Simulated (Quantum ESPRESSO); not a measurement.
## Cr3Te4: which magnetic order is lowest

Wanted: the moments of Cr3Te4 and the energy of each order that was tried.

Program: Quantum ESPRESSO 7.5. Level of theory: PBEsol with U = 3.5 eV on Cr d (ortho-atomic projectors); plane waves with GBRV 1.5 PBEsol potentials, no spin-orbit coupling. Results are calculated unless marked as measured.

Most raw output is cut from this account.

## 1. The starting structure

The structure is monoclinic, space group C2/m (No. 12). Conventional cell: a = 14.252 Å, b = 4.003 Å, c = 6.984 Å, α = 90.00°, β = 118.07°, γ = 90.00°. Nearest to Cr lie 6 Te at 2.80 to 2.83 Å. Nearest to Cr lie 6 Te at 2.72 to 2.85 Å. Nearest to Te lie 5 Cr at 2.81 to 2.85 Å. Nearest to Te lie 4 Cr at 2.72 to 2.80 Å. Farther neighbours and most contacts between anions are not listed.

The cell comes from Materials Project 2023-11-01, a database of computed structures, and need not be the stable phase.

## 2. Run 1, typed as ferro +++

The signs are those of the starting moments on the seeded atoms, the atoms that are given a moment.

File pw.in:

```
&CONTROL
  calculation = 'scf'
  prefix = 'pwscf'
  outdir = './tmp'
  pseudo_dir = './pseudo'
  disk_io = 'nowf'
/
&SYSTEM
  ibrav = 0
  nat = 7
  ntyp = 2
  ecutwfc = 40
  ecutrho = 280
  nbnd = 49
  occupations = 'smearing'
  smearing = 'fd'
  degauss = 0.00367493
  nspin = 2
  starting_magnetization(1) = 0.2143
  starting_magnetization(2) = 0
/
&ELECTRONS
  conv_thr = 1.4d-08
  electron_maxstep = 150
  mixing_beta = 0.3
/
ATOMIC_SPECIES
Cr     51.9961 cr_pbesol_v1.5.uspp.F.UPF
Te    127.6000 te_pbesol_v1.uspp.F.UPF
CELL_PARAMETERS angstrom
   7.1258971325   -2.0012948400    0.0000000000
   7.1258971325    2.0012948400    0.0000000000
  -3.2858711977    0.0000000000    6.1627202627
ATOMIC_POSITIONS crystal
Cr      0.0000000000    0.0000000000    0.0000000000
Cr      0.7406675000    0.7406675000    0.7228504200
Cr      0.2593325000    0.2593325000    0.2771495800
Te      0.6333312700    0.6333312700    0.9733652000
Te      0.3666687300    0.3666687300    0.0266348000
Te      0.8773875200    0.8773875200    0.5478417500
Te      0.1226124800    0.1226124800    0.4521582500
K_POINTS automatic
6 6 6 0 0 0
HUBBARD {ortho-atomic}
U Cr-3d 3.5000
```

Launch:

```bash
$ OMP_NUM_THREADS=1 mpirun -n 4 pw.x -nk 4 -in pw.in > pw.out
```

Elapsed: 4.3 min, on 4 MPI ranks of Intel Xeon Platinum 8559C (Emerald Rapids), shared host; peak memory 1.5 GiB.

Spin moment in the atom's sphere by atom:

| atom | spin moment in the atom's sphere (μB) |
| --- | --- |
| Cr1 | 3.73 |
| Cr2 | 3.60 |
| Cr3 | 3.60 |
| Te4 | -0.27 |
| Te5 | -0.27 |
| Te6 | -0.31 |
| Te7 | -0.31 |

This step gave:

```
smearing term TS       : 0.02041 eV
magnetization          : 10.08 μB
absolute magnetization : 13.71 μB
final state            : ferromagnetic
```

Spin density in the ac plane of the conventional cell at fractional y = 0.000, with atoms of Cr and Te within 0.2 Å of it.

Values in e/Å³, 10 rows by 16 columns, each cell a mean:
```
1.2 0.0 0.0 0.0 0.0 0.0 0.0 0.0 0.0 0.0 0.0 0.0 0.1 0.0 0.1 1.6
0.1 0.0 0.0 0.0 0.0 0.0 0.0 0.0 0.0 0.0 0.0 0.2 0.7 0.1 0.1 0.2
0.0 0.0 0.0 0.0 0.0 0.0 0.0 0.0 0.0 0.0 0.1 1.9 2.0 0.1 0.0 0.0
0.0 0.0 0.0 0.0 0.0 0.0 0.0 0.0 0.0 0.0 0.1 1.5 0.4 0.0 0.0 0.0
0.0 0.0 0.0 0.0 0.0 0.0 0.0 0.0 0.0 0.0 0.1 0.1 0.0 0.0 0.0 0.0
0.0 0.0 0.0 0.0 0.2 0.1 0.0 0.0 0.0 0.0 0.0 0.0 0.0 0.0 0.0 0.0
0.0 0.0 0.0 0.3 2.2 0.3 0.0 0.0 0.0 0.0 0.0 0.0 0.0 0.0 0.0 0.0
0.0 0.0 0.0 1.4 2.0 0.1 0.0 0.0 0.0 0.0 0.0 0.0 0.0 0.0 0.0 0.0
0.3 0.1 0.1 0.3 0.2 0.0 0.0 0.0 0.0 0.0 0.0 0.0 0.0 0.0 0.0 0.1
2.4 0.2 0.0 0.0 0.0 0.0 0.0 0.0 0.0 0.0 0.0 0.0 0.0 0.0 0.0 1.2
```
Columns run along a (14.3 Å), rows up along c (7.0 Å), edges of the conventional cell, whose origin can differ from the input's. Atoms in or near the plane, at fractional coordinates: Cr at (0.00, 0.00), Cr at (0.74, 0.72), Cr at (0.26, 0.28), Te at (0.63, 0.97), Te at (0.37, 0.03), Te at (0.88, 0.55), Te at (0.12, 0.45).

Valence density in the ac plane of the conventional cell at fractional y = 0.000, with atoms of Cr and Te within 0.2 Å of it. It is the smooth field of the valence electrons, not physical close to the nuclei.

Ten steps, logarithmic in the rise over the least value, from '0' (0 e/Å³) to '9' (13 e/Å³), each cell a mean:
```
9731100000123222321112331223321111111489
6311000001123333210012322223211111111368
2100000001122222100012333332234431111233
1000000001112111000011223222378742111222
1000000001111000000001111113799842122221
1000011111100000000000001125999632233322
1000122221100000000000000125886323322332
0011233321100000000000000123442223221331
0112322322100010000000000111211232222321
0123222322111111000000000111111232123210
1232122322232210000000000000001233332210
1232223323565310000000000000001223221000
1233333236997310000000000000001122110000
1233322259896211111000000000011111000000
1222211369973222221100000011111000000000
2222111256632233332100001122211000000001
5542111223222332232100012233321000000013
9852111111123221232111123223321000001137
8952111001123222232111232212321000111269
```
Columns run along a (14.3 Å), rows up along c (7.0 Å), edges of the conventional cell, whose origin can differ from the input's. Atoms in or near the plane, at fractional coordinates: Cr at (0.00, 0.00), Cr at (0.74, 0.72), Cr at (0.26, 0.28), Te at (0.63, 0.97), Te at (0.37, 0.03), Te at (0.88, 0.55), Te at (0.12, 0.45).

## 3. Run 2, typed as ferri +−−

File pw.in:

```
&CONTROL
  calculation = 'scf'
  prefix = 'pwscf'
  outdir = './tmp'
  pseudo_dir = './pseudo'
  disk_io = 'nowf'
/
&SYSTEM
  ibrav = 0
  nat = 7
  ntyp = 3
  ecutwfc = 40
  ecutrho = 280
  nbnd = 46
  occupations = 'smearing'
  smearing = 'fd'
  degauss = 0.00367493
  nspin = 2
  starting_magnetization(1) = 0.2143
  starting_magnetization(2) = -0.2143
  starting_magnetization(3) = 0
/
&ELECTRONS
  conv_thr = 1.4d-08
  electron_maxstep = 150
  mixing_beta = 0.3
/
ATOMIC_SPECIES
Cr1    51.9961 cr_pbesol_v1.5.uspp.F.UPF
Cr2    51.9961 cr_pbesol_v1.5.uspp.F.UPF
Te    127.6000 te_pbesol_v1.uspp.F.UPF
CELL_PARAMETERS angstrom
   7.1258971325   -2.0012948400    0.0000000000
   7.1258971325    2.0012948400    0.0000000000
  -3.2858711977    0.0000000000    6.1627202627
ATOMIC_POSITIONS crystal
Cr1     0.0000000000    0.0000000000    0.0000000000
Cr2     0.7406675000    0.7406675000    0.7228504200
Cr2     0.2593325000    0.2593325000    0.2771495800
Te      0.6333312700    0.6333312700    0.9733652000
Te      0.3666687300    0.3666687300    0.0266348000
Te      0.8773875200    0.8773875200    0.5478417500
Te      0.1226124800    0.1226124800    0.4521582500
K_POINTS automatic
6 6 6 0 0 0
HUBBARD {ortho-atomic}
U Cr1-3d 3.5000
U Cr2-3d 3.5000
```

The job ended after 4.9 min (4 MPI ranks; peak memory 1.5 GiB).

Spin moment in the atom's sphere by atom:

| atom | spin moment in the atom's sphere (μB) |
| --- | --- |
| Cr1 | 3.77 |
| Cr2 | -3.57 |
| Cr3 | -3.57 |
| Te4 | 0.06 |
| Te5 | 0.06 |
| Te6 | 0.19 |
| Te7 | 0.19 |

Numbers from this step:

| Item | Value |
| --- | --- |
| smearing term TS | 0.02460 eV |
| magnetization | -2.847 μB |
| absolute magnetization | 12.97 μB |
| final state | ferrimagnetic |

Spin density in the ac plane of the conventional cell at fractional y = 0.000, with atoms of Cr and Te within 0.2 Å of it.

Ten even steps from '0' (-4.1 e/Å³) to '9' (4.0 e/Å³), each cell a mean:
```
9655555555555555555555555555555555555569
6555555555555555555555555555554444555556
5555555555555555555555555555444444555555
5555555555555555555555555554432344555555
5555555555555555555555555554310244555555
5555555555555555555555555544101445555555
5555555555555555555555555544324455555555
5555555555555555555555555544444555555555
5555555555555555555555555544445555555555
5555555555544555555555555555555555555555
5555555555444445555555555555555555555555
5555555554434445555555555555555555555555
5555555544113445555555555555555555555555
5555555441014455555555555555555555555555
5555554431134455555555555555555555555555
5555554443444555555555555555555555555555
5555555444445555555555555555555555555555
7755555544555555555555555555555555555556
9855555555555555555555555555555555555569
```
Columns run along a (14.3 Å), rows up along c (7.0 Å), edges of the conventional cell, whose origin can differ from the input's. Atoms in or near the plane, at fractional coordinates: Cr at (0.00, 0.00), Cr at (0.74, 0.72), Cr at (0.26, 0.28), Te at (0.63, 0.97), Te at (0.37, 0.03), Te at (0.88, 0.55), Te at (0.12, 0.45).

Valence density in the ac plane of the conventional cell at fractional y = 0.000, with atoms of Cr and Te within 0.2 Å of it. It is the smooth field of the valence electrons, not physical close to the nuclei.

Ten steps, logarithmic in the rise over the least value, from '0' (0 e/Å³) to '9' (13 e/Å³), each cell a mean:
```
9731100001123222321112332223321111111489
6311000001123333211012322233211211111367
2100000001123322100012333332234431111233
1000000001112111000011223222478742112222
1000000001111000000001111113799842222221
1000011111100000000000001125999632233332
1000122221100000000000000125896323322332
0011233321100000000000000123443233221331
0123322322100010000000000112211232222321
0123222322111111000000000111111232223311
1232222322233210000000000000001233332210
1232223323575310000000000000001223221100
1233333237997310000000000000001122110000
1233322259896211111000000000011111000000
1222211369973222221100000011111000000001
2222111256632233332100001122211000000001
5542111223222332232110012233321000000013
9852111111123321232111123223321000001137
9952111101123222232111232212321000111269
```
Columns run along a (14.3 Å), rows up along c (7.0 Å), edges of the conventional cell, whose origin can differ from the input's. Atoms in or near the plane, at fractional coordinates: Cr at (0.00, 0.00), Cr at (0.74, 0.72), Cr at (0.26, 0.28), Te at (0.63, 0.97), Te at (0.37, 0.03), Te at (0.88, 0.55), Te at (0.12, 0.45).

## 4. Start 3: ferri ++−

pw.in, as its differences from that of step 3:

```diff
@@ -37,3 +37,3 @@
 Cr1     0.0000000000    0.0000000000    0.0000000000
-Cr2     0.7406675000    0.7406675000    0.7228504200
+Cr1     0.7406675000    0.7406675000    0.7228504200
 Cr2     0.2593325000    0.2593325000    0.2771495800
```

The job ended after 4.6 min (4 MPI ranks; peak memory 1.5 GiB; 19 min of CPU time).

Spin moment in the atom's sphere by atom:

| atom | spin moment in the atom's sphere (μB) |
| --- | --- |
| Cr1 | 3.76 |
| Cr2 | 3.60 |
| Cr3 | -3.47 |
| Te4 | -0.04 |
| Te5 | -0.16 |
| Te6 | 0.03 |
| Te7 | -0.12 |

Numbers from this step:

```
smearing term TS       : 0.02417 eV
magnetization          : 3.896 μB
absolute magnetization : 12.81 μB
final state            : ferrimagnetic
```

## 5. The states side by side

An order is kept where moments of 0.15 μB or more survive with the typed signs; meshes match where a doubled cell samples the same k points as the first cell.

Ferrimagnetic means that a moment over 0.15 μB on a transition or rare-earth metal, induced ones included, opposes the net moment. Orders:

| start | final state | typed order kept | energy over the lowest (meV a seeded atom) | largest site moment (μB) | net moment (μB a cell of the first run) | mesh matched | CPU time (s) |
| --- | --- | --- | --- | --- | --- | --- | --- |
| ferro +++ | ferromagnetic | yes | 0 | 3.726 | 10.08 | yes | 1030 |
| ferri +-- | ferrimagnetic | yes | 153.7 | 3.767 | 2.847 | yes | 1185 |
| ferri ++- | ferrimagnetic | yes | 135.5 | 3.759 | 3.896 | yes | 1113 |

## 6. A Heisenberg model

E = −Σ J e·e over ordered pairs of unit vectors, so each pair counts twice. As many shells are taken as there are differences of energy, so the couplings are solved for and no residual tests the model; further shells are folded in, and shells whose pairs keep their relative signs in all orders cancel and are not probed. Couplings from the energies:

| pair | distance (Å) | neighbours an atom | J (meV) |
| --- | --- | --- | --- |
| Cr-Cr | 3.267 | 1.333 | 57.64 |
| Cr-Cr | 3.814 | 1.333 | 21.98 |

## 7. The lowest state again, with its states saved

File pw.in:

```
&CONTROL
  calculation = 'scf'
  prefix = 'pwscf'
  outdir = './tmp'
  pseudo_dir = './pseudo'
  disk_io = 'low'
/
&SYSTEM
  ibrav = 0
  celldm(1) = 8
  nat = 7
  ntyp = 2
  ecutwfc = 40
  ecutrho = 280
  nbnd = 53
  occupations = 'smearing'
  smearing = 'fd'
  degauss = 0.00367493
  nspin = 2
  starting_magnetization(1) = 0.2143
  starting_magnetization(2) = 0
/
&ELECTRONS
  conv_thr = 1.4d-08
  electron_maxstep = 150
  mixing_beta = 0.3
/
ATOMIC_SPECIES
Cr     51.9961 cr_pbesol_v1.5.uspp.F.UPF
Te    127.6000 te_pbesol_v1.uspp.F.UPF
CELL_PARAMETERS alat
   1.6832492465851   -0.4727373927783    0.0000000000000
   1.6832492465851    0.4727373927783    0.0000000000000
  -0.7761745805561    0.0000000000000    1.4557316848981
ATOMIC_POSITIONS crystal
Cr      0.0000000000    0.0000000000    0.0000000000
Cr      0.7406675000    0.7406675000    0.7228504200
Cr      0.2593325000    0.2593325000    0.2771495800
Te      0.6333312700    0.6333312700    0.9733652000
Te      0.3666687300    0.3666687300    0.0266348000
Te      0.8773875200    0.8773875200    0.5478417500
Te      0.1226124800    0.1226124800    0.4521582500
K_POINTS automatic
6 6 6 0 0 0
HUBBARD {ortho-atomic}
U Cr-3d 3.5000
```

Elapsed: 4.6 min, on 4 MPI ranks; peak memory 1.6 GiB.

Read from the output:

- smearing term TS: 0.02041 eV
- magnetization: 10.08 μB
- absolute magnetization: 13.71 μB
- final state: ferromagnetic
- largest moment: 3.726 μB

## 8. Löwdin moments

projwfc.x projects the saved states on orthogonalised atomic orbitals of the pseudopotential files.

Run time: 4.4 s. Hardware: 4 MPI ranks; peak memory 0.58 GiB.

| atom | moment in the sphere (μB) | Löwdin moment (μB) | Löwdin charge (e) |
| --- | --- | --- | --- |
| Cr1 | 3.726 | 4.148 | 13.138 |
| Cr2 | 3.603 | 4.009 | 13.122 |
| Cr3 | 3.603 | 4.009 | 13.122 |
| Te4 | -0.269 | -0.533 | 6.544 |
| Te5 | -0.269 | -0.533 | 6.544 |
| Te6 | -0.314 | -0.637 | 6.453 |
| Te7 | -0.314 | -0.637 | 6.453 |

## 9. Occupations of the corrected shells in the lowest state

Occupations of the Hubbard shells:

| block | type | shell | spin | electrons | occupation numbers |
| --- | --- | --- | --- | --- | --- |
| 1 | Cr | 3d | up | 4.346 | 0.726 0.756 0.948 0.951 0.965 |
| 1 | Cr | 3d | down | 0.261 | 0.019 0.020 0.029 0.096 0.096 |
| 2 | Cr | 3d | up | 4.248 | 0.673 0.686 0.961 0.963 0.965 |
| 2 | Cr | 3d | down | 0.3172 | 0.023 0.024 0.027 0.120 0.123 |
| 3 | Cr | 3d | up | 4.248 | 0.673 0.686 0.961 0.963 0.965 |
| 3 | Cr | 3d | down | 0.3172 | 0.023 0.024 0.027 0.120 0.123 |

## 10. What came out

```json
{
 "lowest state found": "ferromagnetic (from ferro +++)",
 "largest site moment": "3.73 μB",
 "next state with moments": "ferrimagnetic, 135 meV a seeded atom higher",
 "J of the weightiest shell (Cr-Cr, 3.27 Å; E = −Σ J e·e, ordered pairs)": "57.6 meV"
}
```

In words: The largest moment changes by 1.1 % between the kept orders, as for well localised moments. The largest moment reads 3.73 μB in the sphere and 4.15 μB by Löwdin projection; a site moment hangs on how space is shared out. This is the lowest of 3 collinear or spinless starts, no proof of the ground state.

[Logs and program files are shortened in this print: banners, set-up blocks, solver, clock and traceback lines can be left out without a mark of their own.]

[Logs are printed without paths, hosts, clocks, repeated set-up lines and the standing remarks that a program may print on its own settings, such as how far it seeks lower states.]

[Hosts, paths, dates, database ids (printed as entryN), source tags and the programs' standing remarks are cut or masked in the printed files.]

[Where a cell is said to come from a database of computed structures, the database is the Materials Project.]
